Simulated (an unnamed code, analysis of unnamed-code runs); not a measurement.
# Al_Sr (+1) in a 56-atom cell of SrAl2S4 (Cccm), part 2 of 2

Wanted: the geometry of Al_Sr at charge +1 in SrAl2S4 (Cccm), and the states that it brings. We take a cell of 56 host atoms with 1 Sr taken out and 1 Al put in.

unnamed code; plane-wave PAW DFT, PBEsol; relaxation and single points of a defect supercell at fixed charge in a uniform background.

So far: Starting point; Relaxation, PBEsol.

## 3. Single point

Level of this step: plane-wave PAW DFT, PBEsol; single point of a charged defect supercell on the structure relaxed with PBEsol (unnamed code).

This run also reports how far each state near the gap is spread.

Input file qp1.point/input.yaml:

```yaml
crystal:
  checkpoint: "../qp1.relax_smeared.run"
  host: checkpoint
total_charge: 1
basis:
  ecutwfc: 420
  xc_grid: 2
hamiltonian:
  xc: pbesol
kpoints:
  mp_grid: { grid: [1, 1, 1] }
scf:
  occupations: { method: fermi_dirac, width: 0.01 }
  max_iter: 100
output:
  forces: true
  eigenvalues: true
  charged_corrections:
    epsilon: [5.15, 4.65, 4.64]
    static_epsilon: [9.32, 8.46, 7.92]
    defect_position: [0.875, 0.375, 0.125]
  eigenstates: { localisation: true }
  populations: true
  band_densities: [{ bands: [v1, v1] }, { bands: [c1, c1] }]
  write_density: true
  write_potential: true
  volumetric_format: npy
checkpoint:
  read: "../qp1.relax_smeared.run"
  write: "../qp1.point.run"
  compress: false
  write_wavefunctions: false
  write_every: 100000
```

Run with:

```bash
> dft run input.yaml --threads 4 --pin off --max-ram 7536MiB --backend cpu --events-out ev --progress --plain --runs-dir out
```

Numbers of over 12 decimals in the logs are rounded to 6 here.

What it wrote:

```text
[...]
crystal.checkpoint: the structure is that of <dir>, a `relax` run, at its step 14: its result, under pbesol at a charge of 1 e; 56 atoms read, 0 with a starting moment; crystal.structure_sha256 for this input is
[...]
Crystal: 56 atoms, lattice volume = 1277.713 Å³
Basis set: ecut = 420 eV, 24919 PW (Γ), exchange–correlation on 200×162×160 points (8 copies of the dense FFT grid, shifted against one another)
Bands: 212, of which v1, the nominal top of the filled ones, is band 156 counted from 1 (155 counted from 0)
Symmetry: 1 space group operations
[...]
k-points: 1
[...]
SCF iter   1: F=—  HF=-61762.573507 eV  |F-HF|=—  |Δ(HF+E_count)|=         —  Δρ=6.08e-7  dr2=1.01e-8  ethr=1.03e-11  ⟨swp⟩=5.0  Hψ=512  notcnv=0
[...]
SCF iter   2: F=-61762.573507 eV  HF=-61762.573507 eV  |F-HF|=7.34e-9  |Δ(HF+E_count)|=   7.22e-9  Δρ=4.12e-7  dr2=5.10e-9  ethr=3.25e-12  ⟨swp⟩=7.0  Hψ=1085  notcnv=0
SCF 1 converged in 2 iterations: F = -61762.573507 eV  dr2 = 5.10e-9
[...]
SCF converged after 2 iterations
Free energy (F): -61762.573507 eV
[...]
Internal energy: -61762.573507 eV  (E = F + TS)
E sigma→0 (E₀):  -61762.573507 eV
Fermi energy:    5.453195 eV
[...]
--- Forces (eV/Å), atoms counted from 1 ---
  atom   1  Sr    -0.00058427     0.00064008    -0.00188996
  atom   2  Sr     0.00013809     0.00014710    -0.00214004
  atom   3  Al     0.00281654     0.00406783     0.00068777
  [... 17 atoms left out ...]
  atom  21  Al     0.00106671    -0.00723687    -0.00665990
  [... 5 atoms left out ...]
  atom  27  S      0.00038628    -0.00109103     0.00585063
  [... 3 atoms left out ...]
  atom  31  S     -0.00279860     0.00034812    -0.00246470
  [... 3 atoms left out ...]
  atom  35  S     -0.00260677    -0.00268355    -0.00114860
  [... 2 atoms left out ...]
  atom  38  S      0.00150907     0.00468790     0.00163055
  [... 4 atoms left out ...]
  atom  43  S     -0.00134936    -0.00129494     0.00480830
  atom  44  S      0.00222712     0.00193537    -0.00012197
  atom  45  S     -0.00005565     0.00020060    -0.00357186
  [... 1 atom left out ...]
  atom  47  S     -0.00364754     0.00050491     0.00454225
  [... 9 atoms left out ...]
  max |Σ_I F_I| component: 3.89e-5 eV/Å
[...]
F Makov-Payne    = n/a  (the rows are of the electrons' constant alone; dft place-levels tells what screens the charge)
[...]
--- Band table (eV) ---
[...]
--- Löwdin populations: 56 sites ---
  site symbol       q [e]
     0     Sr      8.3072
     1     Sr      8.3018
     2     Al      2.2963
  [... 17 atoms left out ...]
    20     Al      2.4317
  [... 5 atoms left out ...]
    26      S      6.3063
  [... 3 atoms left out ...]
    30      S      6.5083
  [... 3 atoms left out ...]
    34      S      6.3060
  [... 2 atoms left out ...]
    37      S      6.5086
  [... 4 atoms left out ...]
    42      S      6.5029
    43      S      6.3758
    44      S      6.5028
  [... 1 atom left out ...]
    46      S      6.3755
  [... 9 atoms left out ...]
  spilling = 0.012197 (of n_electrons = 312.000000)
--- Band densities, each state counted as filled ---
  window                                       electrons  max residual (eV)  cut levels
  bands: [v1, v1]                               2.000000             1.3e-9           0
  bands: [c1, c1]                               2.000000             2.3e-5           0
```

The job ended after 4.8 s (4 threads of Arm Neoverse V2, shared host; peak memory 1.3 GiB; 17 s of CPU time).

States next to the filling edge at the first k-point, on the run's own zero (eigenstates.tsv). The participation number counts the atoms that a state is spread over, of 56; bands count from 0.

```
spin  band  energy (eV)  occupation  participation  largest share on  share
both   150        4.028        2.00           11.2               S43   0.19
both   151        4.122        2.00           30.2               S33   0.05
both   152        4.271        2.00           31.3               S38   0.06
both   153        4.288        2.00           28.9               S45   0.08
both   154        4.309        2.00           15.0               S43   0.13
both   155        4.473        2.00           18.1               S43   0.10
both   156        6.434        0.00            5.5               Al3   0.39
both   157        7.820        0.00           16.7               Al3   0.12
both   158        8.148        0.00           40.5               Sr7   0.06
both   159        8.190        0.00           37.6               Sr1   0.06
both   160        8.251        0.00           35.0              Al16   0.07
```

Under PBEsol at the zone centre alone, the highest filled state is spread over 18 of 56 atoms, and the lowest empty one, 1.96 eV above it, is spread over 5 of 56 atoms.

Löwdin populations of the atoms near the centre, and their excess over far atoms of the same element, which can also hold differences between inequivalent host sites (the log counts sites from 0):

| atom | distance from the centre (Å) | electrons | excess |
| --- | --- | --- | --- |
| Al3 | 1.33 | 2.296 | -0.150 |
| S35 | 2.53 | 6.306 | -0.249 |
| S27 | 2.54 | 6.306 | -0.249 |
| S38 | 3.06 | 6.509 | -0.046 |
| S31 | 3.07 | 6.508 | -0.047 |
| S45 | 3.09 | 6.503 | -0.052 |
| S43 | 3.09 | 6.503 | -0.052 |
| S44 | 3.30 | 6.376 | -0.179 |

Smooth density of the highest filled band in the bc plane at fractional x = 0.875, through the centre, with atoms of Sr and Al and S within 0.45 Å of it.

Ten even steps from '0' (0.00 × 1e-2 Å⁻³) to '9' (9.20 × 1e-2 Å⁻³), each cell a mean:
```
0000000000000000000000000000000000
0000000000000000000000000000000000
0000000000000000000000000000000000
0000000000000000000000000000000000
0000000000000000000000000000000000
0000000000000000000000000000000000
0000000000000000000000000000000000
0000000000000000000000000000000000
0000000000000000000000000000000000
0000001000000000000000111000000000
0000013200000000000110132000000000
0000012200000000000000011000000000
0000000000000000000000000000000000
0000000000001100000000000000011100
1100000000013751011000000000025410
2100000000013993011000000000025510
1100000000001353000000000000001200
0000000000000011000000000000000000
0000000000000000000000000000000000
0000000000000000000000000000000000
0000000000000000000000000000000000
0000000000000000000000000000000000
0000000000000000000000000000000000
0000000000000000000000000000000000
```
Columns run along b (12.0 Å), rows up along c (11.9 Å). Atoms in or near the plane, at fractional coordinates: Sr at (0.37, 0.61), Al at (0.13, 0.37), Al at (0.13, 0.88), Al at (0.63, 0.37), Al at (0.64, 0.86), S at (0.22, 0.08), S at (0.62, 0.08), S at (0.65, 0.58), S at (0.42, 0.34), S at (0.43, 0.82), S at (0.92, 0.33), S at (0.92, 0.85).

Smooth density of the lowest empty band in the bc plane at fractional x = 0.875, through the centre, with atoms of Sr and Al and S within 0.45 Å of it.

Ten steps, logarithmic in the rise over the least value, from '0' (0.00 Å⁻³) to '9' (0.21 Å⁻³), each cell a mean:
```
1356642344124565411320344432100110
0244431022211121102220234332101332
2011110001123333322210123322100233
1000000000112332211100001111110001
0000000000000014431000000000001100
0000000000000124442100000000000000
0000000000000123332100000000000000
0000000000000011211000000000000000
0000000000001000000000000000000000
0000000000000000000011100000000000
0000000000000000000010000000000000
0000000000000000000000000000000000
0000000000000000000000000000000000
0000000000000000000000000000000000
0000000000000000000000000000000000
0000000000000000000000000000000000
0000000000000000000000000000000000
0000000000111100000000000000000000
0000000001233321000000000000000000
0000011013456553101110000000000000
1110034313678876303430011100000000
1222136643689998514640222211000001
2344425763589998624532454321000001
2355533674367887623532555432100000
```
Columns run along b (12.0 Å), rows up along c (11.9 Å). Atoms in or near the plane, at fractional coordinates: Sr at (0.37, 0.61), Al at (0.13, 0.37), Al at (0.13, 0.88), Al at (0.63, 0.37), Al at (0.64, 0.86), S at (0.22, 0.08), S at (0.62, 0.08), S at (0.65, 0.58), S at (0.42, 0.34), S at (0.43, 0.82), S at (0.92, 0.33), S at (0.92, 0.85).

Electrostatic potential energy in the bc plane at fractional x = 0.875, through the centre, with atoms of Sr and Al and S within 0.45 Å of it. With pseudopotentials it is smooth inside the atoms' cores, unlike the true potential.

Ten even steps from '0' (-33 eV) to '9' (10 eV), each cell a mean:
```
9887677789987556788877899999999889
8864555799998777888766688999997436
5755765689998521477546557899985000
4775554689998300047557646899997311
8998767889999731157755456899999877
9999999999999887789987778999999999
9999999998877889999999999999999999
9999999997632368999999999999999999
9998789987300015899877799999999999
9984236897400003798620258999999999
9984002798741025898610017999999999
9997424799987778899852137999999999
9987778999999989999877789999999999
9865556899999766887655679999998778
7755765789998300277567557999985102
4765664689998400057556557999995100
6887656899999853478865568999998533
9999889999999999999998889999999988
9999999999999999999999999999999999
9999999999999999999999999999999999
9999988899998899998889999999999999
9999732368887678885225899999999999
9999710027874446873001689999999999
9998852147874445786312689999999999
```
Columns run along b (12.0 Å; values clipped at the 3rd and 97th percentile), rows up along c (11.9 Å). Atoms in or near the plane, at fractional coordinates: Sr at (0.37, 0.61), Al at (0.13, 0.37), Al at (0.13, 0.88), Al at (0.63, 0.37), Al at (0.64, 0.86), S at (0.22, 0.08), S at (0.62, 0.08), S at (0.65, 0.58), S at (0.42, 0.34), S at (0.43, 0.82), S at (0.92, 0.33), S at (0.92, 0.85).

## 4. Results

```
charge                                                                 : +1
total moment                                                           : none, the run has no spin polarisation
energy gained in the first finished relaxation of this state as set up : 2.28 eV, from the randomly displaced start
largest displacement from the ideal sites                              : 1.32 Å
neighbours of Al3                                                      : S 2.29, S 2.30, S 2.39, S 2.39, Al 3.07, Al 3.07 Å
move of Al3 off its site                                               : 1.33 Å
highest filled state at the first k-point                              : spread over 18 of 56 atoms
lowest empty state at the first k-point                                : 1.96 eV above it, spread over 5 of 56 atoms
```

What this shows: At charge +1 the cell relaxes by 2.28 eV from its start (a figure that depends in part on that start) in its first finished relaxation; after the last one (PBEsol) atoms stand up to 1.32 Å from the ideal sites; at the first k-point the highest filled state is spread over 18 of 56 atoms and the lowest empty one lies 1.96 eV above it. The energy fell by 2.277 eV from the randomly displaced start; against the sites as typed, Al3 ends farthest off, by 1.32 Å, once the mean shift is taken out. Al3 ends 1.33 Å from where it was put, so the defect's name tells the start alone. What this leaves open: sampling at the zone centre alone can move energies of charged and open-shell states by tenths of an eV or more in cells of this size; PBEsol makes the gap too small and tends to spread out bound carriers.

[Logs are printed without paths, hosts, clocks, repeated set-up lines and the standing remarks that a program may print on its own settings, such as how far it seeks lower states.]

[Hosts, paths, dates, database ids (printed as entryN), source tags and the programs' standing remarks are cut or masked in the printed files.]

[A defect's name tells the site on which it was built; relaxed atoms can leave that site.]

[For some hosts the program warned that the k-mesh of the response run may be too coarse for force constants and the static dielectric constant; such warnings are not shown here.]
